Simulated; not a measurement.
**CsPbI2Br (P4/mmm): band gap by G0W0 on PBE**

Aim: the quasiparticle gap of CsPbI2Br (P4/mmm), starting from PBE.

Method: PBE, then G0W0 on it, plane waves, PAW.

## Step 1: Starting point

Symmetry: P4/mmm, No. 123, tetragonal system. Conventional cell: a = 6.375 Å, b = 6.375 Å, c = 5.962 Å, α = 90.00°, β = 90.00°, γ = 90.00°. Cs has 8 I at 4.36 Å and 4 Br at 4.51 Å nearest. Nearest to Pb lie 2 Br at 2.98 Å and 4 I at 3.19 Å. Nearest to I lie 2 Pb at 3.19 Å and 4 Cs at 4.36 Å. Nearest to Br lie 2 Pb at 2.98 Å and 4 Cs at 4.51 Å. Farther neighbours and most contacts between anions are not listed.

Coordinates:

```cif
data_structure
_symmetry_space_group_name_H-M 'P 1'
_symmetry_Int_Tables_number 1
_cell_length_a 6.3753
_cell_length_b 6.3753
_cell_length_c 5.9622
_cell_angle_alpha 90.000
_cell_angle_beta 90.000
_cell_angle_gamma 90.000
_cell_volume 242.33
loop_
_atom_site_label
_atom_site_type_symbol
_atom_site_fract_x
_atom_site_fract_y
_atom_site_fract_z
_atom_site_occupancy
Cs1 Cs 0.50000 0.50000 0.50000 1
Pb2 Pb 0.00000 0.00000 0.00000 1
I3 I 0.00000 0.50000 0.00000 1
I4 I 0.50000 0.00000 0.00000 1
Br5 Br 0.00000 0.00000 0.50000 1
```

The cell and positions are those that the Materials Project relaxed with its own functionals (PBE, PBE+U or r2SCAN), kept fixed. Spin-orbit coupling is left out unless a step names it.

## Step 2: The PBE band structure

Levels along a band path and on the mesh show where this functional puts the band edges.

This step: DFT, PBE, plane waves, PAW; PAW set soft_1.

input.yaml reads:

```yaml
crystal:
  lattice:
    - [6.375296, 0.0, 0.0]
    - [0.0, 6.375296, 0.0]
    - [0.0, 0.0, 5.96222]
  atoms:
    - { symbol: Cs, position: [0.5, 0.5, 0.5] }
    - { symbol: Pb, position: [0.0, 0.0, 0.0] }
    - { symbol: I, position: [0.0, 0.5, 0.0] }
    - { symbol: I, position: [0.5, 0.0, 0.0] }
    - { symbol: Br, position: [0.0, 0.0, 0.5] }
kpoints:
  mp_grid: { grid: [4, 4, 4] }
  band_path:
    path:
      - [[0.0, 0.0, 0.0], [0.0, 0.5, 0.0], [0.5, 0.5, 0.0], [0.0, 0.0, 0.0], [0.0, 0.0, 0.5], [0.0, 0.5, 0.5], [0.5, 0.5, 0.5], [0.0, 0.0, 0.5]]
      - [[0.0, 0.5, 0.0], [0.0, 0.5, 0.5]]
      - [[0.5, 0.5, 0.0], [0.5, 0.5, 0.5]]
    npoints: 10
hamiltonian:
  xc: pbe
  pseudopotentials: { kind: paw, paw: { folder: soft_1 } }
scf:
  occupations: { method: fermi_dirac, width: 0.02 }
  n_extra_bands: 5
output:
  eigenvalues: true
  forces: true
  stress: true
  write_density: true
  write_potential: true
  elf: true
  volumetric_format: npy
```

On the command line:

```console
> dft run input.yaml --threads 2 --pin off --max-ram 92160MiB --backend cuda --events-out ev --progress --plain --runs-dir out --devices 1 --max-vram 13GiB
```

Numbers of over 12 decimals in the logs are rounded to 6 here.

The program printed:

```text
scf.n_extra_bands = 5 over 32 filled bands (N_el = 64.0): the run solves 37 bands
GPUs: using 1 of 1 available (devices: 1).
Engine: dft, x86_64-unknown-linux-gnu
Pseudopotentials: kind: paw
Pseudopotential: Cs, paw, valence charge 9, recommended cutoff 420 eV (normal), soft_1/Cs.paw
Pseudopotential: Pb, paw, valence charge 14, recommended cutoff 420 eV (normal), soft_1/Pb.paw
Pseudopotential: I, paw, valence charge 17, recommended cutoff 420 eV (normal), soft_1/I.paw
Pseudopotential: Br, paw, valence charge 7, recommended cutoff 420 eV (normal), soft_1/Br.paw
Functional definition: PBE
  parameter kappa = 0.804
  parameter beta = 0.066725
  exchange = pbe_x(kappa = kappa, mu = beta*pi^2/3)
  correlation = pbe_c(beta = beta)
device memory: the entry about to start is reckoned to put 2.6 GiB on a device that reports 52.4 GiB free (of which the cap on the GPU budget leaves the run 13.0 GiB)
GPU FFT provider: cuFFT
GPU libraries: cuBLAS 13.8.2, cuFFT 12.4.0, cuSOLVER 12.3.4
Crystal: 5 atoms, lattice volume = 242.331 Å³
Basis set: ecut = 420 eV, 4695 PW (Γ), exchange–correlation on 90×90×80 points (8 copies of the dense FFT grid, shifted against one another)
Bands: 37, of which v1, the nominal top of the filled ones, is band 32 counted from 1 (31 counted from 0)
Symmetry: 16 space group operations
Space group: P4/mmm (ITA 123), of the structure as read, at distance tolerance 6.2e-5 Å
k-points: 18 of 64
Non-local potential: Cs, projectors of the file, l = 0: 3, l = 1: 2, l = 2: 2, l = 3: 2
Non-local potential: Pb, projectors of the file, l = 0: 2, l = 1: 2, l = 2: 2, l = 3: 1
Non-local potential: I, projectors of the file, l = 0: 2, l = 1: 2, l = 2: 2, l = 3: 1
Non-local potential: Br, projectors of the file, l = 0: 2, l = 1: 2, l = 2: 2
PAW form: soft (Blöchl's): semilocal exchange-correlation on the pseudo side does not see the compensation charge
PAW one-centre angular grid: Cs, 194 points (default); XC on 64 Gauss nodes
PAW one-centre angular grid: Pb, 590 points (default); XC on 64 Gauss nodes
PAW one-centre angular grid: I, 590 points (default); XC on 64 Gauss nodes
PAW one-centre angular grid: Br, 110 points (default); XC on 64 Gauss nodes
Initial density: superposition of atomic densities (chi_scale 0.1, normalization cell, long waves kept (reshape's long-wave potential 0.01 eV rms))
Initial wavefunctions: pseudopotential atomic-orbital guess
GPU buffer pool allocated for 81000 grid points (all kernels)
GPU transforms: local potential and band sums: pruned to the plane-wave sphere, on 45×45×40
Functional: x = pbe(κ = 0.804, μ = 0.219515), c = pbe(β = 0.066725)
SCF iter   1: F=—  HF=-35395.668234 eV  |F-HF|=—  |Δ(HF+E_count)|=         —  Δρ=1.89e-2  dr2=2.41e0  ethr=3.10e-3  ⟨swp⟩=9.1  Hψ=3080  notcnv=0
preconditioner: auto → Resta (q_TF=auto, 2.185 Å⁻¹)  ε∞=3.2  [insulator: Δε(μ)=1.456 eV  Ē_g=8.729 eV  σ=0.020 eV  W_gap=1.00  n_scr=32 (ndim 8)  ℏωp=13.1 eV  f_vac=0.067  D(μ)=0.00/eV (n_scr^D=0)  ε∞_Penn≈3.2]
SCF iter   2: F=—  HF=-35394.888855 eV  |F-HF|=—  |Δ(HF+E_count)|=   7.79e-1  Δρ=9.87e-3  dr2=8.60e-1  ethr=3.10e-3  ⟨swp⟩=3.4  Hψ=923  notcnv=0  defer=18
SCF iter   3: F=—  HF=-35394.500478 eV  |F-HF|=—  |Δ(HF+E_count)|=   3.88e-1  Δρ=2.58e-3  dr2=3.07e-2  ethr=1.34e-3  ⟨swp⟩=4.9  Hψ=1487  notcnv=0  defer=17
SCF iter   4: F=—  HF=-35394.493860 eV  |F-HF|=—  |Δ(HF+E_count)|=   6.62e-3  Δρ=9.90e-4  dr2=4.12e-3  ethr=4.80e-5  ⟨swp⟩=4.9  Hψ=1490  notcnv=0  defer=18
SCF iter   5: F=—  HF=-35394.493922 eV  |F-HF|=—  |Δ(HF+E_count)|=   6.23e-5  Δρ=2.16e-4  dr2=1.93e-4  ethr=6.43e-6  ⟨swp⟩=2.3  Hψ=1238  notcnv=0  defer=18
SCF iter   6: F=—  HF=-35394.494110 eV  |F-HF|=—  |Δ(HF+E_count)|=   1.88e-4  Δρ=5.64e-5  dr2=1.22e-5  ethr=3.02e-7  ⟨swp⟩=2.0  Hψ=945  notcnv=0  defer=18
SCF iter   7: F=—  HF=-35394.494224 eV  |F-HF|=—  |Δ(HF+E_count)|=   1.14e-4  Δρ=1.83e-5  dr2=1.35e-6  ethr=1.91e-8  ⟨swp⟩=2.2  Hψ=1126  notcnv=0  defer=18
SCF iter   8: F=-35394.494225 eV  HF=-35394.494225 eV  |F-HF|=7.74e-8  |Δ(HF+E_count)|=   8.57e-7  Δρ=4.33e-6  dr2=5.87e-8  ethr=1.56e-10  ⟨swp⟩=18.3  Hψ=6186  notcnv=0
SCF 1 converged in 8 iterations: F = -35394.494225 eV  dr2 = 5.87e-8
  greatest PAW one-centre occupation: 0.999 electrons in one spin orbital (limit 2), on the I atom at site 3 (counted from 0), in its partial waves of l = 2
device memory: the entry about to start is reckoned to put 2.1 GiB on a device that reports 50.4 GiB free (of which the cap on the GPU budget leaves the run 13.0 GiB)
NSCF: frozen V_eff on 93 k-points
SCF converged after 8 iterations
Free energy (F): -35394.494225 eV
Harris-Foulkes:  -35394.494225 eV  (|F-HF|=7.74e-8)
Internal energy: -35394.494225 eV  (E = F + TS)
E sigma→0 (E₀):  -35394.494225 eV
Fermi energy:    4.418566 eV
--- Per-component energies (eV) ---
  E_band       = -1027.026789
  E_kinetic    = 884.052603
  E_local      = -7381.482607  (includes V_loc(G=0)·N_el)
  E_nonlocal   = 610.518679
  E_hartree    = 3201.087612
  E_xc         = -798.743271
  E_vxc        = -606.919028  (∫ρ·V_xc dr)
  E_paw        = -27332.319648  (= ΣΔE_a)
  E_vpaw       = -935.356740  (= ΣTr[D̂ρ^β])
  E_aug_tail   = -0.004993  (compensation charges beyond the density's cutoff)
  E_ewald      = -4577.602600
  E_smearing   = -0.000000  (= −TS)
  E_closure    = -0.000000  (closes the sum)
  Σ components = -35394.494225   (vs F -35394.494225, Δ=0.00e0)
--- Forces (eV/Å), atoms counted from 1 ---
  atom   1  Cs    -0.00000000    -0.00000000    -0.00000000
  atom   2  Pb     0.00000000    -0.00000000    -0.00000000
  atom   3  I      0.00000000     0.00000000     0.00000000
  atom   4  I      0.00000000    -0.00000000    -0.00000000
  atom   5  Br    -0.00000000    -0.00000000     0.00000000
  max |Σ_I F_I| component: 4.02e-29 eV/Å
--- Stress (GPa, compression-positive) ---
        0.377521       0.000000       0.000000
        0.000000       0.377521       0.000000
        0.000000       0.000000       0.264193
  P = ⅓ Tr σ = 0.3397 GPa (3.397 kbar)
--- Band table (eV; the first three rows and the last of 18) ---
  k-point 0: bands = [... 28 lower, 2.3743, 2.3880, 2.4144, 2.4144, 6.8354, 7.7221, 8.1263, 8.3196, ... 1 higher]
  k-point 1: bands = [... 28 lower, 2.2603, 2.2860, 2.3719, 2.3719, 7.4548, 7.8590, 8.1635, 8.5445, ... 1 higher]
  k-point 2: bands = [... 28 lower, 2.1912, 2.3319, 2.3319, 2.5231, 6.2434, 8.5647, 8.5771, 8.8794, ... 1 higher]
  k-point 17: bands = [... 28 lower, 2.6859, 2.6859, 2.8301, 3.6904, 5.1606, 5.1606, 5.3402, 7.8631, ... 1 higher]
```

Elapsed: 11 s, on 1 × NVIDIA H100 80GB HBM3 (shared by 6 runs) with 2 threads of AMD EPYC 7R13 (Zen 3), shared host; peak memory 1.1 GiB.

In the SCF lines HF is the Harris–Foulkes energy and dr2 the Hartree energy of the density residual, in eV; the loop may stop once dr2 is under the threshold and the program's other checks hold. Hψ counts applications of the Hamiltonian.

This step gave:

```yaml
pressure: 0.3397 GPa
filled_bands: 32
gap: 1.470 eV
valence_top_at: A
conduction_bottom_at: A
least_direct_gap: 1.470 eV
```

Over mesh and path the gap is 1.470 eV, direct, at k = (0.500, 0.500, 0.500).

Electronic bands along the path, in eV, zero at the top of the highest nominally filled band:

| point | band 29 | band 30 | band 31 | band 32 | band 33 | band 34 | band 35 | band 36 |
| --- | --- | --- | --- | --- | --- | --- | --- | --- |
| Γ | -1.32 | -1.30 | -1.28 | -1.28 | 3.14 | 4.03 | 4.44 | 4.63 |
| halfway | -1.40 | -1.39 | -1.34 | -1.31 | 3.66 | 3.86 | 4.41 | 4.70 |
| X | -1.54 | -1.47 | -1.37 | -0.94 | 2.25 | 4.42 | 4.98 | 4.99 |
| halfway | -1.50 | -1.45 | -1.12 | -0.86 | 2.10 | 3.55 | 4.79 | 4.93 |
| M | -1.53 | -1.42 | -0.88 | -0.50 | 1.91 | 1.91 | 4.78 | 5.29 |
| halfway | -1.42 | -1.42 | -1.37 | -1.13 | 3.67 | 3.68 | 4.14 | 4.64 |
| Γ | -1.32 | -1.30 | -1.28 | -1.28 | 3.14 | 4.03 | 4.44 | 4.63 |
| halfway | -1.43 | -1.40 | -1.32 | -1.32 | 3.76 | 4.17 | 4.47 | 4.85 |
| Z | -1.50 | -1.36 | -1.36 | -1.17 | 2.55 | 4.87 | 4.89 | 5.19 |
| halfway | -1.49 | -1.43 | -1.24 | -1.00 | 2.35 | 3.55 | 4.91 | 5.08 |
| R | -1.66 | -1.64 | -1.03 | -0.50 | 1.89 | 2.15 | 4.83 | 5.12 |
| halfway | -1.27 | -1.15 | -1.02 | -0.42 | 1.69 | 1.91 | 3.25 | 4.56 |
| A | -1.00 | -1.00 | -0.86 | 0.00 | 1.47 | 1.47 | 1.65 | 4.17 |
| halfway | -1.37 | -1.18 | -1.15 | -0.95 | 2.13 | 3.37 | 3.40 | 4.77 |
| Z | -1.50 | -1.36 | -1.36 | -1.17 | 2.55 | 4.87 | 4.89 | 5.19 |
| jump to X | -1.54 | -1.47 | -1.37 | -0.94 | 2.25 | 4.42 | 4.98 | 4.99 |
| halfway | -1.60 | -1.43 | -1.20 | -0.84 | 2.08 | 3.75 | 4.83 | 4.94 |
| R | -1.66 | -1.64 | -1.03 | -0.50 | 1.89 | 2.15 | 4.83 | 5.12 |
| jump to M | -1.53 | -1.42 | -0.88 | -0.50 | 1.91 | 1.91 | 4.78 | 5.29 |
| halfway | -1.24 | -1.24 | -0.87 | -0.40 | 1.70 | 1.70 | 3.28 | 4.67 |
| A | -1.00 | -1.00 | -0.86 | 0.00 | 1.47 | 1.47 | 1.65 | 4.17 |

ELF in the ac plane at fractional y = 0.000, with atoms of Pb and I and Br within 0.2 Å of it. It is the smooth field of the valence electrons, not physical close to the nuclei.

Values, 9 rows by 16 columns, each cell a mean:
```
0.16 0.34 0.42 0.23 0.39 0.69 0.54 0.34 0.33 0.41 0.64 0.60 0.24 0.32 0.43 0.22
0.33 0.30 0.21 0.10 0.20 0.58 0.74 0.72 0.71 0.74 0.70 0.38 0.11 0.15 0.26 0.33
0.55 0.51 0.38 0.17 0.05 0.13 0.39 0.60 0.63 0.51 0.25 0.06 0.08 0.28 0.45 0.54
0.56 0.81 0.84 0.67 0.27 0.04 0.02 0.07 0.09 0.04 0.02 0.11 0.49 0.78 0.86 0.68
0.07 0.62 0.88 0.78 0.46 0.08 0.01 0.01 0.01 0.01 0.02 0.23 0.66 0.85 0.85 0.26
0.75 0.82 0.77 0.54 0.17 0.03 0.06 0.18 0.22 0.12 0.03 0.06 0.35 0.68 0.81 0.79
0.38 0.33 0.22 0.09 0.06 0.25 0.57 0.72 0.74 0.66 0.42 0.12 0.05 0.15 0.28 0.36
0.37 0.38 0.29 0.14 0.27 0.65 0.71 0.62 0.60 0.67 0.72 0.48 0.15 0.21 0.35 0.38
0.06 0.25 0.44 0.25 0.42 0.68 0.47 0.29 0.36 0.33 0.61 0.62 0.26 0.34 0.40 0.11
```
Columns run along a (6.4 Å), rows up along c (6.0 Å). Atoms in or near the plane, at fractional coordinates: Pb at (0.00, 0.00), I at (0.50, 0.00), Br at (0.00, 0.50).

Valence density in the ac plane at fractional y = 0.000, with atoms of Pb and I and Br within 0.2 Å of it. It is the smooth field of the valence electrons, not physical close to the nuclei.

Ten steps, logarithmic in the rise over the least value, from '_' (0 e/Å³) to '@' (13 e/Å³), each cell a mean:
```
%%##++--::::--**@@@@%%++--::::==**##
**++==::..::--==**##++--::....--==**
==--::......::--------::::......::--
::::............::::::............::
--::::..........................::::
====--::..________________....::--==
======::....______________..::--====
__====--....______________..::--==--
--====--....______________..::--====
====--::....______________....::====
----::......__..........__....::::--
::::............................::::
--::::........::----::::........::::
++==--::....::--==++==--::....::--++
##**==::::::--++%%%%##==--::::--++##
%%##++--::::==##@@@@%%++--::::==**%%
```
Columns run along a (6.4 Å), rows up along c (6.0 Å). Atoms in or near the plane, at fractional coordinates: Pb at (0.00, 0.00), I at (0.50, 0.00), Br at (0.00, 0.50).

[end of part 1 of 2]

[Paths, hosts, dates, memory and timing lines, banners, echoed tables and standing remarks are left out of the program output.]

[Logs are printed without paths, hosts, clocks, repeated set-up lines and the standing remarks that a program may print on its own settings, such as how far it seeks lower states.]

[Runs of the session that timed out or met a known fault of the program may be left out.]

[Cells called generated may have been cut or substituted from an entry of the Crystallography Open Database or the Materials Project.]

[Hosts, paths, dates, database ids (printed as entryN), source tags and the programs' standing remarks are cut or masked in the printed files.]

[Where an RPA ε∞ is given, it is that of the G0W0 mesh and is not shown converged in it. Names of k-points follow the symmetry that the program found, which can be lower than the space group named. Band edges on a path are those of the sampled points; other points can move an edge, and change direct to indirect where valleys lie close.]

[Hybrid gaps are those of their k-mesh and are not shown converged in it.]
